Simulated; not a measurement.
## V_Cl in ThCl4 (I4_1/amd), charge −1

How does the lattice of ThCl4 (I4_1/amd) respond to V_Cl at charge −1, and which states lie at the filling edge? The model is a cell of 40 host atoms with 1 Cl taken out.

Calculated with an electronic-structure code; plane-wave PAW DFT, PBEsol; relaxation and single points of a defect supercell at fixed charge in a uniform background.

## Step 1: The starting structure

The cell holds 39 atoms: 8 Th and 31 Cl. Cell: a = 11.295 Å, b = 11.295 Å, c = 11.947 Å, α = 58.1°, β = 58.1°, γ = 63.9°. It derives from ThCl4 (space group I4_1/amd). Nearest the centre at fractional (0.621, 0.306, 0.694): Th7 at 2.71 Å, Th4 at 2.89 Å, Cl35 at 3.13 Å, Cl23 at 3.16 Å, Cl18 at 3.46 Å, Cl29 at 3.46 Å, Cl38 at 3.61 Å, Cl15 at 3.61 Å. The cell carries charge −1.

The host's dielectric constants go in as inputs: (4.06, 4.06, 3.65) for the electrons alone, (11.69, 11.69, 6.61) with the ions, from a response run on this crystal (DFPT, PBEsol) at that run's own cell.

The cell's shortest repeat is 11.3 Å.

## Step 2: Geometry, PBEsol

Random displacements of about 0.08 Å break the site symmetry at the start, so that the relaxation can reach a distorted minimum if there is one. Forces are taken at the zone centre alone. The cell holds 1 electron more than the neutral one, with a uniform background that keeps it neutral on the whole.

qm1.relax/input.yaml reads:

```yaml
crystal:
  lattice:
    - [0.0, 8.44763865, 7.49706721]
    - [8.44763865, 0.0, 7.49706721]
    - [8.44763865, 8.44763865, 0.0]
  atoms:
    - { symbol: Th, position: [0.125, 0.625, 0.875] }
    - { symbol: Th, position: [0.375, 0.875, 0.125] }
    - { symbol: Th, position: [0.625, 0.125, 0.375] }
    - { symbol: Th, position: [0.875, 0.375, 0.625] }
    - { symbol: Th, position: [0.0, 0.0, 0.0] }
    - { symbol: Th, position: [0.25, 0.25, 0.25] }
    - { symbol: Th, position: [0.5, 0.5, 0.5] }
    - { symbol: Th, position: [0.75, 0.75, 0.75] }
    - { symbol: Cl, position: [0.12067919, 0.80618994, 0.19381006] }
    - { symbol: Cl, position: [0.37067919, 0.05618994, 0.44381006] }
    - { symbol: Cl, position: [0.87067919, 0.55618994, 0.94381006] }
    - { symbol: Cl, position: [0.24567919, 0.43118994, 0.75432081] }
    - { symbol: Cl, position: [0.49567919, 0.68118994, 0.00432081] }
    - { symbol: Cl, position: [0.74567919, 0.93118994, 0.25432081] }
    - { symbol: Cl, position: [0.99567919, 0.18118994, 0.50432081] }
    - { symbol: Cl, position: [0.12932081, 0.44381006, 0.37067919] }
    - { symbol: Cl, position: [0.37932081, 0.69381006, 0.62067919] }
    - { symbol: Cl, position: [0.62932081, 0.94381006, 0.87067919] }
    - { symbol: Cl, position: [0.87932081, 0.19381006, 0.12067919] }
    - { symbol: Cl, position: [0.00432081, 0.81881006, 0.68118994] }
    - { symbol: Cl, position: [0.25432081, 0.06881006, 0.93118994] }
    - { symbol: Cl, position: [0.50432081, 0.31881006, 0.18118994] }
    - { symbol: Cl, position: [0.75432081, 0.56881006, 0.43118994] }
    - { symbol: Cl, position: [0.06881006, 0.25432081, 0.74567919] }
    - { symbol: Cl, position: [0.31881006, 0.50432081, 0.99567919] }
    - { symbol: Cl, position: [0.56881006, 0.75432081, 0.24567919] }
    - { symbol: Cl, position: [0.81881006, 0.00432081, 0.49567919] }
    - { symbol: Cl, position: [0.19381006, 0.87932081, 0.80618994] }
    - { symbol: Cl, position: [0.44381006, 0.12932081, 0.05618994] }
    - { symbol: Cl, position: [0.69381006, 0.37932081, 0.30618994] }
    - { symbol: Cl, position: [0.94381006, 0.62932081, 0.55618994] }
    - { symbol: Cl, position: [0.05618994, 0.37067919, 0.12932081] }
    - { symbol: Cl, position: [0.30618994, 0.62067919, 0.37932081] }
    - { symbol: Cl, position: [0.55618994, 0.87067919, 0.62932081] }
    - { symbol: Cl, position: [0.80618994, 0.12067919, 0.87932081] }
    - { symbol: Cl, position: [0.18118994, 0.99567919, 0.31881006] }
    - { symbol: Cl, position: [0.43118994, 0.24567919, 0.56881006] }
    - { symbol: Cl, position: [0.68118994, 0.49567919, 0.81881006] }
    - { symbol: Cl, position: [0.93118994, 0.74567919, 0.06881006] }
  host:
    repeats: [1, 1, 1]
    atoms:
      - { symbol: Th, position: [0.125, 0.625, 0.875] }
      - { symbol: Th, position: [0.375, 0.875, 0.125] }
      # ... 38 more atoms of the perfect host
total_charge: -1
basis:
  ecutwfc: 420
  xc_grid: 2
hamiltonian:
  xc: pbesol
kpoints:
  mp_grid: { grid: [1, 1, 1] }
scf:
  occupations: { method: fixed }
  max_iter: 60
output:
  forces: true
  charged_corrections:
    epsilon: [4.06, 4.06, 3.65]
    static_epsilon: [11.69, 11.69, 6.61]
    defect_position: [0.620679, 0.30619, 0.69381]
relax:
  f_tol: 0.03
  max_steps: 80
  random_displacement: { amplitude: 0.08, seed: 7000 }
checkpoint:
  write: "../qm1.relax.run"
  compress: false
  write_wavefunctions: true
  write_every: 100000
```

The run is started by

```bash
$ dft run input.yaml --threads 4 --pin off --max-ram 7536MiB --backend cpu --events-out ev --progress --plain --runs-dir out
```

Numbers of over 12 decimals in the logs are rounded to 6 here.

Output:

```text
[... repeated set-up lines and file paths are left out, and long positions are rounded to six places ...]
Engine: dft, aarch64-unknown-linux-gnu
Pseudopotentials: kind: paw
Pseudopotential: Th, paw, valence charge 12, recommended cutoff 420 eV (normal), Th.paw
Pseudopotential: Cl, paw, valence charge 7, recommended cutoff 420 eV (normal), Cl.paw
Functional definition: PBEsol
  exchange = pbesol_x
  correlation = pbesol_c
Crystal: 39 atoms, lattice volume = 1070.020 Å³
Basis set: ecut = 420 eV, 20853 PW (Γ), exchange–correlation on 160×160×160 points (8 copies of the dense FFT grid, shifted against one another)
Bands: 196, of which v1, the nominal top of the filled ones, is band 157 counted from 1 (156 counted from 0)
Symmetry: 1 space group operations
k-points: 1
Non-local potential: Th, projectors of the file, l = 0: 3, l = 1: 2, l = 2: 2, l = 3: 3
Non-local potential: Cl, projectors of the file, l = 0: 2, l = 1: 2, l = 2: 2
PAW form: soft (Blöchl's): semilocal exchange-correlation on the pseudo side does not see the compensation charge
PAW frozen core: Th, regenerated for the run's functional, and the local potential with it (the file was generated under x = pbe(κ = 0.804, μ = 0.219515), c = pbe(β = 0.066725))
PAW frozen core: Cl, regenerated for the run's functional, and the local potential with it (the file was generated under x = pbe(κ = 0.804, μ = 0.219515), c = pbe(β = 0.066725))
PAW one-centre angular grid: Th, 590 points (default); XC on 64 Gauss nodes
PAW one-centre angular grid: Cl, 110 points (default); XC on 64 Gauss nodes
Initial density: superposition of atomic densities (neutral atoms scaled as one to the charged cell's electrons: chi_scale 0, normalization atom), corrected by the library's trained network
Initial wavefunctions: pseudopotential atomic-orbital guess
Functional: x = pbesol(κ = 0.804, μ = 0.123457), c = pbesol(β = 0.046)
SCF iter   1: F=—  HF=-137409.284165 eV  |F-HF|=—  |Δ(HF+E_count)|=         —  Δρ=1.25e-2  dr2=6.67e0  ethr=1.77e-3  ⟨swp⟩=5.0  Hψ=625  notcnv=0  defer=30
preconditioner: auto → Resta (q_TF=auto, 2.224 Å⁻¹)  ε∞=4.6  [insulator: Δε(μ)=0.646 eV  Ē_g=10.287 eV  n_scr=188 (ndim 8)  ℏωp=19.6 eV  f_vac=0.070  ε∞_Penn≈4.6]
SCF iter   2: F=—  HF=-137408.188436 eV  |F-HF|=—  |Δ(HF+E_count)|=    1.10e0  Δρ=6.52e-3  dr2=1.32e0  ethr=1.77e-3  ⟨swp⟩=3.0  Hψ=386  notcnv=0  defer=27
SCF iter   3: F=—  HF=-137407.974641 eV  |F-HF|=—  |Δ(HF+E_count)|=   2.14e-1  Δρ=3.24e-3  dr2=2.63e-1  ethr=4.20e-4  ⟨swp⟩=3.0  Hψ=373  notcnv=0  defer=35
SCF iter   4: F=—  HF=-137407.962561 eV  |F-HF|=—  |Δ(HF+E_count)|=   1.21e-2  Δρ=3.01e-3  dr2=3.63e-1  ethr=8.39e-5  ⟨swp⟩=5.0  Hψ=602  notcnv=0  defer=36
SCF iter   5: F=—  HF=-137407.938246 eV  |F-HF|=—  |Δ(HF+E_count)|=   2.43e-2  Δρ=3.24e-3  dr2=3.73e-1  ethr=8.39e-5  ⟨swp⟩=4.0  Hψ=444  notcnv=0  defer=37
SCF iter   6: F=—  HF=-137407.939089 eV  |F-HF|=—  |Δ(HF+E_count)|=   8.42e-4  Δρ=1.79e-3  dr2=9.00e-2  ethr=8.39e-5  ⟨swp⟩=4.0  Hψ=195  notcnv=0  defer=37
SCF iter   7: F=—  HF=-137407.938721 eV  |F-HF|=—  |Δ(HF+E_count)|=   3.67e-4  Δρ=1.59e-3  dr2=9.83e-2  ethr=2.86e-5  ⟨swp⟩=3.0  Hψ=186  notcnv=0  defer=37
SCF iter   8: F=—  HF=-137407.937257 eV  |F-HF|=—  |Δ(HF+E_count)|=   1.46e-3  Δρ=1.37e-3  dr2=7.18e-2  ethr=2.86e-5  ⟨swp⟩=2.0  Hψ=184  notcnv=0  defer=37
SCF iter   9: F=—  HF=-137407.933626 eV  |F-HF|=—  |Δ(HF+E_count)|=   3.63e-3  Δρ=9.74e-4  dr2=3.14e-2  ethr=2.29e-5  ⟨swp⟩=2.0  Hψ=212  notcnv=0  defer=37
SCF iter  10: F=—  HF=-137407.931740 eV  |F-HF|=—  |Δ(HF+E_count)|=   1.89e-3  Δρ=3.76e-4  dr2=3.71e-3  ethr=9.98e-6  ⟨swp⟩=3.0  Hψ=186  notcnv=0  defer=37
SCF iter  11: F=—  HF=-137407.933261 eV  |F-HF|=—  |Δ(HF+E_count)|=   1.52e-3  Δρ=2.88e-4  dr2=2.56e-3  ethr=1.18e-6  ⟨swp⟩=4.0  Hψ=204  notcnv=0  defer=37
SCF iter  12: F=—  HF=-137407.933230 eV  |F-HF|=—  |Δ(HF+E_count)|=   3.07e-5  Δρ=2.49e-4  dr2=1.91e-3  ethr=8.15e-7  ⟨swp⟩=2.0  Hψ=184  notcnv=0  defer=37
SCF iter  13: F=—  HF=-137407.933134 eV  |F-HF|=—  |Δ(HF+E_count)|=   9.67e-5  Δρ=5.81e-5  dr2=8.81e-5  ethr=6.09e-7  ⟨swp⟩=2.0  Hψ=184  notcnv=0  defer=37
SCF iter  14: F=-137407.933127 eV  HF=-137407.933130 eV  |F-HF|=3.12e-6  |Δ(HF+E_count)|=   3.33e-6  Δρ=1.78e-5  dr2=9.01e-6  ethr=7.17e-9  ⟨swp⟩=5.0  Hψ=637  notcnv=0
SCF 1 converged in 14 iterations: F = -137407.933127 eV  dr2 = 9.01e-6
  greatest PAW one-centre occupation: 0.980 electrons in one spin orbital (limit 2), on the Th atom at site 4 (counted from 0), in its partial waves of l = 0
relax step   1: F+E_penalty+E_count = -137407.93312723 eV  Δ(F+E_penalty+E_count) = +0.000e0 eV  max|allowed force component| = 1.383e0 eV/Å  Δτ_max = 0.0000 Å  (14 SCF iters, dr2 threshold 2.25e-5 eV, accepted)
[... the SCF cycles and remarks between the steps are left out from here to the last step ...]
relax step   2: F+E_penalty+E_count = -137408.53300655 eV  Δ(F+E_penalty+E_count) = -5.999e-1 eV  max|allowed force component| = 8.826e-1 eV/Å  Δτ_max = 0.1989 Å  (15 SCF iters, dr2 threshold 1.00e-4 eV, accepted)
relax step   3: F+E_penalty+E_count = -137408.82120238 eV  Δ(F+E_penalty+E_count) = -2.882e-1 eV  max|allowed force component| = 5.544e-2 eV/Å  Δτ_max = 0.0904 Å  (10 SCF iters, dr2 threshold 4.87e-5 eV, accepted)
relax step   4: F+E_penalty+E_count = -137408.83847014 eV  Δ(F+E_penalty+E_count) = -1.727e-2 eV  max|allowed force component| = 1.169e-1 eV/Å  Δτ_max = 0.1597 Å  (14 SCF iters, accepted)
relax step   5: F+E_penalty+E_count = -137408.84708308 eV  Δ(F+E_penalty+E_count) = -8.613e-3 eV  max|allowed force component| = 4.951e-2 eV/Å  Δτ_max = 0.0541 Å  (12 SCF iters, accepted)
relax step   6: F+E_penalty+E_count = -137408.85236164 eV  Δ(F+E_penalty+E_count) = -5.279e-3 eV  max|allowed force component| = 1.604e-2 eV/Å  Δτ_max = 0.0549 Å  (12 SCF iters, accepted)
SCF iter   1: F=—  HF=-137408.852048 eV  |F-HF|=—  |Δ(HF+E_count)|=         —  Δρ=7.06e-4  dr2=4.05e-3  ethr=3.93e-5  ⟨swp⟩=5.0  Hψ=443  notcnv=0  defer=37
SCF iter   2: F=—  HF=-137408.851737 eV  |F-HF|=—  |Δ(HF+E_count)|=   3.11e-4  Δρ=3.79e-4  dr2=1.64e-3  ethr=1.29e-6  ⟨swp⟩=5.0  Hψ=278  notcnv=0  defer=37
SCF iter   3: F=—  HF=-137408.851969 eV  |F-HF|=—  |Δ(HF+E_count)|=   2.31e-4  Δρ=3.93e-4  dr2=5.01e-3  ethr=5.21e-7  ⟨swp⟩=5.0  Hψ=347  notcnv=0  defer=37  recentre
SCF iter   4: F=—  HF=-137408.851741 eV  |F-HF|=—  |Δ(HF+E_count)|=   2.27e-4  Δρ=1.34e-4  dr2=5.10e-4  ethr=5.21e-7  ⟨swp⟩=5.0  Hψ=189  notcnv=0  defer=37
SCF iter   5: F=—  HF=-137408.851743 eV  |F-HF|=—  |Δ(HF+E_count)|=   1.61e-6  Δρ=6.42e-5  dr2=9.03e-5  ethr=1.62e-7  ⟨swp⟩=4.0  Hψ=184  notcnv=0  defer=37
[...]
SCF iter   9: F=—  HF=-137408.853191 eV  |F-HF|=—  |Δ(HF+E_count)|=   2.61e-7  Δρ=4.34e-6  dr2=4.25e-7  ethr=3.35e-10  ⟨swp⟩=5.0  Hψ=335  notcnv=0  defer=30
SCF iter  10: F=—  HF=-137408.853191 eV  |F-HF|=—  |Δ(HF+E_count)|=   9.58e-8  Δρ=2.90e-6  dr2=2.34e-7  ethr=1.35e-10  ⟨swp⟩=5.0  Hψ=262  notcnv=0  defer=29
SCF iter  11: F=—  HF=-137408.853191 eV  |F-HF|=—  |Δ(HF+E_count)|=   6.90e-9  Δρ=2.13e-6  dr2=1.23e-7  ethr=7.44e-11  ⟨swp⟩=5.0  Hψ=183  notcnv=0  defer=29
SCF iter  12: F=-137408.853191 eV  HF=-137408.853191 eV  |F-HF|=3.78e-10  |Δ(HF+E_count)|=  9.02e-10  Δρ=9.73e-7  dr2=1.63e-8  ethr=3.18e-11  ⟨swp⟩=9.0  Hψ=520  notcnv=0
SCF 7 converged in 12 iterations: F = -137408.853191 eV  dr2 = 1.63e-8
relax step   7: F+E_penalty+E_count = -137408.85319120 eV  Δ(F+E_penalty+E_count) = -8.296e-4 eV  max|allowed force component| = 1.319e-2 eV/Å  Δτ_max = 0.0359 Å  (12 SCF iters, accepted)
NSCF: frozen V_eff on 1 k-points
the band table was solved once a step of the walk had ended and its energy, with any forces and stress, was formed, with the checks that follow a solve (953 applications of the Hamiltonian). They found nothing against the state; [...]
SCF converged after 12 iterations
Free energy (F): -137408.853191 eV
Harris-Foulkes:  -137408.853191 eV  (|F-HF|=3.78e-10)
Internal energy: -137408.853191 eV  (E = F + TS)
E sigma→0 (E₀):  -137408.853191 eV
Fermi energy:    7.832685 eV
--- Per-component energies (eV) ---
  E_band       = -1260.379460
  E_kinetic    = 6809.400526
  E_local      = -12703.199375  (includes V_loc(G=0)·N_el)
  E_nonlocal   = 2189.273517
  E_hartree    = 3969.923182
  E_xc         = -6380.255217
  E_vxc        = -5193.283151  (∫ρ·V_xc dr)
  E_paw        = -114891.029233  (= ΣΔE_a)
  E_vpaw       = -302.420469  (= ΣTr[D̂ρ^β])
  E_aug_tail   = 0.002914  (compensation charges beyond the density's cutoff)
  E_ewald      = -16406.499529
  E_core_change = 3.530024  (= ΣΔE_core)
  E_smearing   = -0.000000  (= −TS)
  E_closure    = 0.000000  (closes the sum)
  E_deformation_potential = -12.043554  (in the stress; not in F)
  Σ components = -137408.853191   (vs F -137408.853191, Δ=0.00e0)
--- Forces (eV/Å), atoms counted from 1 ---
  atom   1  Th     0.00850660     0.00252381    -0.01077122
  atom   2  Th     0.00120070     0.00016447     0.00336637
  atom   3  Th    -0.00730710     0.00212890    -0.00668022
  atom   4  Th    -0.00052734    -0.00054366     0.00345782
  atom   5  Th     0.00037158     0.00124582     0.00048538
  atom   6  Th     0.01064523     0.00406781     0.00268490
  atom   7  Th     0.00076573    -0.01011919    -0.00862736
  atom   8  Th    -0.01318995     0.00077386     0.00319563
  atom   9  Cl     0.00037386    -0.00916234    -0.00728379
  atom  10  Cl     0.00095510     0.00766927     0.00851375
  atom  11  Cl    -0.00019881     0.00732063     0.00964663
  atom  12  Cl    -0.00251941    -0.00007544     0.00635948
  atom  13  Cl     0.00099008    -0.00460004     0.00084596
  atom  14  Cl     0.00773194    -0.00190218     0.00022811
  atom  15  Cl     0.00251679    -0.00471671     0.00217671
  atom  16  Cl     0.00105647     0.00042753    -0.00169968
  atom  17  Cl    -0.00271516    -0.00288206    -0.00505652
  atom  18  Cl     0.00365867     0.00061605     0.00175132
  atom  19  Cl    -0.00532564    -0.00873295     0.00258358
  atom  20  Cl     0.00101558     0.00158706     0.00329042
  atom  21  Cl    -0.00013359     0.00696351     0.00105211
  atom  22  Cl    -0.00006717     0.00180286     0.00248756
  atom  23  Cl     0.00027951     0.00655146     0.00589924
  atom  24  Cl     0.00032683    -0.00306516     0.00297932
  atom  25  Cl    -0.00393656     0.00634067    -0.00778561
  atom  26  Cl    -0.00099965     0.00180151    -0.00677036
  atom  27  Cl     0.00497517     0.00796488    -0.01076953
  atom  28  Cl     0.00646179    -0.00822212     0.00181371
  atom  29  Cl    -0.00387666    -0.00098359    -0.00149251
  atom  30  Cl    -0.00080985    -0.00253484    -0.00637453
  atom  31  Cl    -0.00068240    -0.00049269    -0.00074506
  atom  32  Cl    -0.00463908     0.00504412    -0.00066628
  atom  33  Cl     0.00012870     0.00112080     0.00401573
  atom  34  Cl     0.00301508     0.00582553    -0.00026733
  atom  35  Cl     0.00045047    -0.00130550    -0.00270056
  atom  36  Cl    -0.00175190    -0.00465549     0.00160483
  atom  37  Cl     0.00413109    -0.00094808     0.00771506
  atom  38  Cl    -0.00145602    -0.00446453     0.00209693
  atom  39  Cl    -0.00942320    -0.00255242    -0.00057422
  max |Σ_I F_I| component: 1.84e-5 eV/Å
--- Charged-cell corrections in eV (Makov–Payne, q = -1.000 e, ε = [11.690, 11.690, 6.610]) ---
  F (periodic)     = -137408.853191  (uncorrected; the corrections below are reported, never added to it)
  E_corr1          = +0.210126  (monopole, q²α_M/2ε̄L, of the cell on which ε is isotropic)
  F Makov-Payne    = -137408.643065  (F + E_corr1; no measured alignment; for a localised charge, not one spread in a band: unchecked)
  no potential alignment in this run, which stands beside a crystal: run the host's input off dft write-host-input, and read the two finished runs by dft place-levels (neither reads a slab, a wire or a sheet, whose cell leaves a vacuum)
--- Band table (eV) ---
  k-point 0: bands = ["-33.8597", "-33.8298", "-33.8288", "-33.7628", [... 188 left out ...] "8.3564", "8.3817", "8.4024", "8.4126"]
--- Relaxed structure (7 steps of the walk, 7 accepted, 0 SCFs on fresh bases) ---
  F+E_penalty+E_count = -137408.85319120 eV   max|allowed force component| = 1.319e-2 eV/Å
  atoms:
    - { symbol: Th, position: [0.127855, 0.624858, 0.872397] }
    - { symbol: Th, position: [0.374146, 0.875736, 0.124366] }
    - { symbol: Th, position: [0.624922, 0.127691, 0.375329] }
    - { symbol: Th, position: [0.878380, 0.376633, 0.623462] }
    - { symbol: Th, position: [-0.005992, -0.001035, 0.001169] }
    - { symbol: Th, position: [0.248814, 0.251026, 0.250424] }
    - { symbol: Th, position: [0.508059, 0.497713, 0.502428] }
    - { symbol: Th, position: [0.750174, 0.749641, 0.749134] }
    - { symbol: Cl, position: [0.119510, 0.804896, 0.195076] }
    - { symbol: Cl, position: [0.358270, 0.073301, 0.457407] }
    - { symbol: Cl, position: [0.888862, 0.542692, 0.926849] }
    - { symbol: Cl, position: [0.269954, 0.414802, 0.768792] }
    - { symbol: Cl, position: [0.506054, 0.671842, 0.012845] }
    - { symbol: Cl, position: [0.740645, 0.932569, 0.254732] }
    - { symbol: Cl, position: [0.988836, 0.187462, 0.499050] }
    - { symbol: Cl, position: [0.133865, 0.444325, 0.368872] }
    - { symbol: Cl, position: [0.367778, 0.707472, 0.608090] }
    - { symbol: Cl, position: [0.618352, 0.956236, 0.858423] }
    - { symbol: Cl, position: [0.883196, 0.189187, 0.124289] }
    - { symbol: Cl, position: [-0.008924, 0.830493, 0.693497] }
    - { symbol: Cl, position: [0.248803, 0.066631, 0.933728] }
    - { symbol: Cl, position: [0.514977, 0.306600, 0.169614] }
    - { symbol: Cl, position: [0.750880, 0.564950, 0.435061] }
    - { symbol: Cl, position: [0.069940, 0.250800, 0.749153] }
    - { symbol: Cl, position: [0.313102, 0.511601, 1.000520] }
    - { symbol: Cl, position: [0.568603, 0.758413, 0.241949] }
    - { symbol: Cl, position: [0.825243, -0.000489, 0.488325] }
    - { symbol: Cl, position: [0.196608, 0.875833, 0.810965] }
    - { symbol: Cl, position: [0.433091, 0.141631, 0.043935] }
    - { symbol: Cl, position: [0.683026, 0.392206, 0.292611] }
    - { symbol: Cl, position: [0.947025, 0.631125, 0.555877] }
    - { symbol: Cl, position: [0.051587, 0.374833, 0.132588] }
    - { symbol: Cl, position: [0.311451, 0.616959, 0.383125] }
    - { symbol: Cl, position: [0.558758, 0.867609, 0.625473] }
    - { symbol: Cl, position: [0.799856, 0.127683, 0.872383] }
    - { symbol: Cl, position: [0.190528, 0.987362, 0.328159] }
    - { symbol: Cl, position: [0.453743, 0.231065, 0.585562] }
    - { symbol: Cl, position: [0.675233, 0.501070, 0.812600] }
    - { symbol: Cl, position: [0.927780, 0.745498, 0.067507] }
```

The job ended after 49 s (4 threads of Arm Neoverse V1, shared host; peak memory 1.1 GiB).

(Continued in part 2 of 3.)

[Logs are printed without paths, hosts, clocks, repeated set-up lines and the standing remarks that a program may print on its own settings, such as how far it seeks lower states.]

[Hosts, paths, dates, database ids (printed as entryN), source tags and the programs' standing remarks are cut or masked in the printed files.]

[A defect's name tells the site on which it was built; relaxed atoms can leave that site.]

[For some hosts the program warned that the k-mesh of the response run may be too coarse for force constants and the static dielectric constant; such warnings are not shown here.]
